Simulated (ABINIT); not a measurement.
**BAs (F-43m): G0W0 in ABINIT against the exchange cutoff**

Aim: move the exchange cutoff of a G0W0 run on BAs (F-43m) over a wide range.

Calculated with ABINIT 10.8.3; PBE and many-body steps on it, plane waves.

## Step 1: Starting point

The structure is cubic, space group F-43m (No. 216). The conventional cell has a = 4.777 Å, b = 4.777 Å, c = 4.777 Å, α = 90.00°, β = 90.00°, γ = 90.00°. Nearest to B lie 4 As at 2.07 Å. Nearest to As lie 4 B at 2.07 Å. Farther neighbours are not listed.

The cell and positions come from the Crystallography Open Database and are kept as given unless a step says otherwise.

## Step 2: Screening, 6×6×6 mesh, 70 bands, screening to 195.9 eV

This step: ABINIT 10.8.3; RPA screening on PBE, plane waves, norm-conserving pseudopotentials.

The RPA dielectric matrix is built and inverted for each q.

File run.abi:

```
acell 3*1.0 Angstrom
rprim 
  -0.000000000000 2.388500000000 2.388500000000
  2.388500000000 -0.000000000000 2.388500000000
  2.388500000000 2.388500000000 -0.000000000000
ntypat 2
znucl 5 33
natom 2
typat 1 2
xred 
  0.000000000000 0.000000000000 0.000000000000
  0.250000000000 0.250000000000 0.250000000000
pp_dirpath "pseudos"
pseudos "B.upf, As.upf"
ecut 38
ngkpt 6 6 6
nshiftk 1
shiftk 0 0 0
kptopt 1
chksymbreak 0
istwfk *1
occopt 1
irdwfk 1
optdriver 3
nband 70
ecuteps 7.2
inclvkb 2
awtr 1
symchi 1
indata_prefix "in"
outdata_prefix "out"
tmpdata_prefix "tmp"
```

Command:

```bash
$ OMP_NUM_THREADS=1 mpirun -n 4 abinit run.abi > log
```

What it wrote:

```text
.Version 10.8.3 of ABINIT. v10.8.2 released Aug 2026.

 Symmetries : space group F-4 3 m (#216); Bravais cF (face-center cubic)
[... echo of the input left out ...]
== DATASET  1 ==================================================================
-   mpi_nproc: 4, omp_nthreads: 1 (-1 if OMP is not activated)

--- !DatasetInfo
iteration_state: {dtset: 1, }
dimensions: {natom: 2, nkpt: 16, mband: 70, nsppol: 1, nspinor: 1, nspden: 1, mpw: 2085, }
cutoff_energies: {ecut:  38.0, pawecutdg:  -1.0, }
electrons: {nelect:   1.80000000E+01, charge:   0.00000000E+00, occopt:   1.00000000E+00, tsmear:   1.00000000E-02, }

 SCREENING: Calculation of the susceptibility and dielectric matrices

 Based on a program developped by R.W. Godby, V. Olevano, G. Onida, and L. Reining.
 Incorporated in ABINIT by V. Olevano, G.-M. Rignanese, and M. Torrent.
.Using double precision arithmetic ; gwpc =  8

[... cell and pseudopotentials left out ...]
--------------------------------------------------------------------------------

 ==== K-mesh for the wavefunctions ====
 Number of points in the irreducible wedge :    16
[... list of points left out ...]
 Together with 24 symmetry operations and time-reversal symmetry
 yields   216 points in the full Brillouin Zone.

 ==== Q-mesh for the screening function ====
 Number of points in the irreducible wedge :    16
[... list of points left out ...]
 Together with 24 symmetry operations and time-reversal symmetry
 yields   216 points in the full Brillouin Zone.

 setmesh: FFT mesh size selected  =    25x   25x   25
          total number of points  =        15625

 vcoul_init : cutoff-mode = AUXILIARY_FUNCTION
 q-points for optical limit:   1
     1)      0.000010    0.000020    0.000030

- screening: taking advantage of time-reversal symmetry
- Maximum band index for partially occupied states nbvw = 9
- Remaining bands to be divided among processors   nbcw = 61
- Number of bands treated by each node ~15

 Number of electrons calculated from density =   18.0000; Expected =   18.0000
 average of density, n =  0.097875
 r_s =    1.3461
 omega_plasma =   30.1780 [eV]

 calculating chi0 at frequencies [eV] :
  1    0.000000E+00    0.000000E+00
  2    0.000000E+00    3.017802E+01

--------------------------------------------------------------------------------
  q-point number  1        q = ( 0.000000, 0.000000, 0.000000) [r.l.u.]
--------------------------------------------------------------------------------
[... chi0 elements left out ...]
 For q-point:  0.000010 0.000020 0.000030
  dielectric constant =  10.4619
  dielectric constant without local fields =  11.4668

  Average fulfillment of the sum rule on Im[epsilon] for q-point    1 :     59.75  [%]
[... wings left out ...]
  q-point number  2        q = ( 0.166667, 0.000000, 0.000000) [r.l.u.]
--------------------------------------------------------------------------------
[... chi0 elements left out ...]
  Average fulfillment of the sum rule on Im[epsilon] for q-point    2 :     77.44  [%]

 [... 14 further q-points ...]
```

Wall time 52 s (4 MPI ranks of Arm Neoverse V1, shared host); peak memory 0.74 GiB.

This step gave:

```
ε∞ with local fields, on this mesh, along the program's q direction : 10.46
the same without local fields                                       : 11.47
plasma frequency                                                    : 30.18 eV
plane waves in the screening matrix                                 : 169
```

Local fields lower ε∞ by 9 %.

## Step 3: 3.8 Ha

This step: G0W0 on PBE, plane waves, norm-conserving pseudopotentials.

Changes to run.abi since step 2:

```diff
@@ -23,8 +23,17 @@
 irdwfk 1
-optdriver 3
+optdriver 4
 nband 70
+gwcalctyp 0
+ecutsigx 3.8
+symsigma 1
+nkptgw 2
+kptgw 
+  0.0000000000 0.0000000000 0.0000000000
+  0.3333333333 0.3333333333 0.0000000000
+bdgw 
+  7 12
+  8 11
 ecuteps 7.2
-inclvkb 2
-awtr 1
-symchi 1
+irdscr 1
+ppmodel 1
 indata_prefix "in"
```

What it wrote:

```text
.Version 10.8.3 of ABINIT. v10.8.2 released Aug 2026.

 Symmetries : space group F-4 3 m (#216); Bravais cF (face-center cubic)
[... echo of the input left out ...]
== DATASET  1 ==================================================================
-   mpi_nproc: 4, omp_nthreads: 1 (-1 if OMP is not activated)

--- !DatasetInfo
iteration_state: {dtset: 1, }
dimensions: {natom: 2, nkpt: 16, mband: 70, nsppol: 1, nspinor: 1, nspden: 1, mpw: 2085, }
cutoff_energies: {ecut:  38.0, pawecutdg:  -1.0, }
electrons: {nelect:   1.80000000E+01, charge:   0.00000000E+00, occopt:   1.00000000E+00, tsmear:   1.00000000E-02, }

 SIGMA: Calculation of the GW corrections

 Based on a program developped by R.W. Godby, V. Olevano, G. Onida, and L. Reining.
 Incorporated in ABINIT by V. Olevano, G.-M. Rignanese, and M. Torrent.
.Using double precision arithmetic ; gwpc =  8

[... cell and pseudopotentials left out ...]
--------------------------------------------------------------------------------

 ==== K-mesh for the wavefunctions ====
 Number of points in the irreducible wedge :    16
[... list of points left out ...]
 Together with 24 symmetry operations and time-reversal symmetry
 yields   216 points in the full Brillouin Zone.

 ==== Q-mesh for screening function ====
 Number of points in the irreducible wedge :    16
[... list of points left out ...]
 Together with 24 symmetry operations and time-reversal symmetry
 yields   216 points in the full Brillouin Zone.

 vcoul_init : cutoff-mode = AUXILIARY_FUNCTION
 q-points for optical limit:   1
     1)      0.000010    0.000020    0.000030
 setmesh: FFT mesh size selected  =    24x   24x   24
          total number of points  =        13824

 Number of electrons calculated from density =   18.0000; Expected =   18.0000
 average of density, n =  0.097875
 r_s =    1.3461
 omega_plasma =   30.1780 [eV]

 === KS Band Gaps ===
  >>>> For spin  1
   Minimum direct gap =   3.2922 [eV], located at k-point      :   0.0000  0.0000  0.0000
   Fundamental gap    =   1.2941 [eV], Top of valence bands at :   0.0000  0.0000  0.0000
                                       Bottom of conduction at :   0.3333  0.3333  0.0000
 SIGMA fundamental parameters:
 PLASMON POLE MODEL  1
 number of plane-waves for SigmaX                   59
 number of plane-waves for SigmaC and W             59
 number of plane-waves for wavefunctions          2085
 number of bands                                    70
 number of independent spin polarizations            1
 number of spinorial components                      1
 number of k-points in IBZ                          16
 number of q-points in IBZ                          16
 number of symmetry operations                      24
 number of k-points in BZ                          216
 number of q-points in BZ                          216
 number of frequencies for dSigma/dE                 9
 frequency step for dSigma/dE [eV]                0.25
 number of omega for Sigma on real axis              0
 max omega for Sigma on real axis  [eV]           0.00
 zcut for avoiding poles [eV]                     0.10

 EPSILON^-1 parameters (SCR file):
 dimension of the eps^-1 matrix on file            169
 dimension of the eps^-1 matrix used                59
 number of plane-waves for wavefunctions          2085
 number of bands                                    70
 number of q-points in IBZ                          16
 number of frequencies                               2
 number of real frequencies                          1
 number of imag frequencies                          1

 matrix elements of self-energy operator (all in [eV])

 Perturbative Calculation

--- !SelfEnergy_ee
iteration_state: {dtset: 1, }
kpoint     : [   0.000,    0.000,    0.000, ]
spin       : 1
KS_gap     :    3.292
QP_gap     :    4.044
Delta_QP_KS:    0.752
data: !SigmaeeData |
     Band     E0 <VxcDFT>   SigX SigC(E0)      Z dSigC/dE  Sig(E)    E-E0       E
        7   6.564 -13.701 -14.945   1.070   0.807  -0.239 -13.842  -0.141   6.424
        8   6.564 -13.701 -14.945   1.070   0.807  -0.239 -13.842  -0.141   6.424
        9   6.564 -13.701 -14.945   1.070   0.807  -0.239 -13.842  -0.141   6.424
       10   9.857 -12.550  -7.806  -3.988   0.809  -0.237 -11.939   0.611  10.468
       11   9.857 -12.550  -7.806  -3.988   0.809  -0.237 -11.939   0.611  10.468
       12   9.857 -12.550  -7.806  -3.988   0.809  -0.237 -11.939   0.611  10.468

--- !SelfEnergy_ee
iteration_state: {dtset: 1, }
kpoint     : [   0.333,    0.333,    0.000, ]
spin       : 1
KS_gap     :    4.745
QP_gap     :    5.857
Delta_QP_KS:    1.112
data: !SigmaeeData |
     Band     E0 <VxcDFT>   SigX SigC(E0)      Z dSigC/dE  Sig(E)    E-E0       E
        8   3.114 -12.780 -15.693   2.238   0.793  -0.262 -13.315  -0.536   2.578
        9   3.114 -12.780 -15.693   2.238   0.793  -0.262 -13.315  -0.536   2.578
       10   7.859 -11.353  -6.787  -3.860   0.816  -0.226 -10.777   0.577   8.435
       11   9.721 -10.888  -5.663  -4.484   0.815  -0.227 -10.284   0.604  10.326

== END DATASET(S) ==============================================================
================================================================================

 -outvars: echo values of variables after computation  --------
           etotal      0.0000000000E+00
            nband          70
             nkpt          16
          spgroup         216
 [... the other variables as echoed above ...]

 Calculation completed.
```

It took 4.3 s on 4 MPI ranks; peak memory 0.58 GiB.

This step gave:

| Quantity | Value |
| --- | --- |
| G0W0 gap on the points computed | 2.011 eV |
| starting gap on the mesh | 1.294 eV |
| k of the valence top | 0, 0, 0 |
| k of the conduction bottom | 0.3333, 0.3333, 0 |
| Z at the valence top | 0.807 |
| Z at the conduction bottom | 0.816 |
| least direct G0W0 gap on the computed points | 4.044 eV |

## Step 4: 7.6 Ha

Changes to run.abi since step 3:

```diff
@@ -26,3 +26,3 @@
 gwcalctyp 0
-ecutsigx 3.8
+ecutsigx 7.6
 symsigma 1
```

What it wrote:

```text
.Version 10.8.3 of ABINIT. v10.8.2 released Aug 2026.

 Symmetries : space group F-4 3 m (#216); Bravais cF (face-center cubic)
[... echo of the input left out ...]
== DATASET  1 ==================================================================
-   mpi_nproc: 4, omp_nthreads: 1 (-1 if OMP is not activated)

--- !DatasetInfo
iteration_state: {dtset: 1, }
dimensions: {natom: 2, nkpt: 16, mband: 70, nsppol: 1, nspinor: 1, nspden: 1, mpw: 2085, }
cutoff_energies: {ecut:  38.0, pawecutdg:  -1.0, }
electrons: {nelect:   1.80000000E+01, charge:   0.00000000E+00, occopt:   1.00000000E+00, tsmear:   1.00000000E-02, }

 SIGMA: Calculation of the GW corrections

 Based on a program developped by R.W. Godby, V. Olevano, G. Onida, and L. Reining.
 Incorporated in ABINIT by V. Olevano, G.-M. Rignanese, and M. Torrent.
.Using double precision arithmetic ; gwpc =  8

[... cell and pseudopotentials left out ...]
--------------------------------------------------------------------------------

 ==== K-mesh for the wavefunctions ====
 Number of points in the irreducible wedge :    16
[... list of points left out ...]
 Together with 24 symmetry operations and time-reversal symmetry
 yields   216 points in the full Brillouin Zone.

 ==== Q-mesh for screening function ====
 Number of points in the irreducible wedge :    16
[... list of points left out ...]
 Together with 24 symmetry operations and time-reversal symmetry
 yields   216 points in the full Brillouin Zone.

 vcoul_init : cutoff-mode = AUXILIARY_FUNCTION
 q-points for optical limit:   1
     1)      0.000010    0.000020    0.000030
 setmesh: FFT mesh size selected  =    25x   25x   25
          total number of points  =        15625

 Number of electrons calculated from density =   18.0000; Expected =   18.0000
[...]
number of omega for Sigma on real axis              0
 max omega for Sigma on real axis  [eV]           0.00
 zcut for avoiding poles [eV]                     0.10

 EPSILON^-1 parameters (SCR file):
 dimension of the eps^-1 matrix on file            169
 dimension of the eps^-1 matrix used               169
 number of plane-waves for wavefunctions          2085
 number of bands                                    70
 number of q-points in IBZ                          16
 number of frequencies                               2
 number of real frequencies                          1
 number of imag frequencies                          1

 matrix elements of self-energy operator (all in [eV])

 Perturbative Calculation

--- !SelfEnergy_ee
iteration_state: {dtset: 1, }
kpoint     : [   0.000,    0.000,    0.000, ]
spin       : 1
KS_gap     :    3.292
QP_gap     :    4.095
Delta_QP_KS:    0.803
data: !SigmaeeData |
     Band     E0 <VxcDFT>   SigX SigC(E0)      Z dSigC/dE  Sig(E)    E-E0       E
        7   6.564 -13.701 -15.316   0.974   0.805  -0.242 -14.217  -0.516   6.049
        8   6.564 -13.701 -15.316   0.974   0.805  -0.242 -14.217  -0.516   6.049
        9   6.564 -13.701 -15.316   0.974   0.805  -0.242 -14.217  -0.516   6.049
[...]
--- !SelfEnergy_ee
iteration_state: {dtset: 1, }
kpoint     : [   0.333,    0.333,    0.000, ]
spin       : 1
KS_gap     :    4.745
QP_gap     :    5.884
Delta_QP_KS:    1.140
data: !SigmaeeData |
     Band     E0 <VxcDFT>   SigX SigC(E0)      Z dSigC/dE  Sig(E)    E-E0       E
[...]
10   7.859 -11.353  -7.085  -3.883   0.815  -0.227 -11.039   0.314   8.173
       11   9.721 -10.888  -5.943  -4.500   0.814  -0.228 -10.526   0.362  10.083

== END DATASET(S) ==============================================================
================================================================================

 -outvars: echo values of variables after computation  --------
           etotal      0.0000000000E+00
            nband          70
             nkpt          16
          spgroup         216
 [... the other variables as echoed above ...]

 Calculation completed.
```

Elapsed: 10 s, on 4 MPI ranks; peak memory 0.72 GiB; 41 s of CPU time.

This step gave:

* G0W0 gap on the points computed: 2.124 eV
* starting gap on the mesh: 1.294 eV
* k of the valence top: 0, 0, 0
* k of the conduction bottom: 0.3333, 0.3333, 0
* Z at the valence top: 0.805
* Z at the conduction bottom: 0.815
* least direct G0W0 gap on the computed points: 4.094 eV

[end of part 1 of 2]

[Paths, hosts, dates, memory and timing lines, banners, echoed tables and standing remarks are left out of the program output.]

[Logs are printed without paths, hosts, clocks, repeated set-up lines and the standing remarks that a program may print on its own settings, such as how far it seeks lower states.]

[Runs of the session that timed out or met a known fault of the program may be left out.]

[Hosts, paths, dates, database ids (printed as entryN), source tags and the programs' standing remarks are cut or masked in the printed files.]

[G0W0 gaps are taken among the corrected bands and points alone; a level outside them can change the order at an edge.]

[Where the unnamed code stands beside ABINIT at settings called matched, ABINIT's density can come from a denser mesh and the files from another edition; pairs whose starting gaps differed by over 0.03 eV were left out, so agreement reads better than it is.]
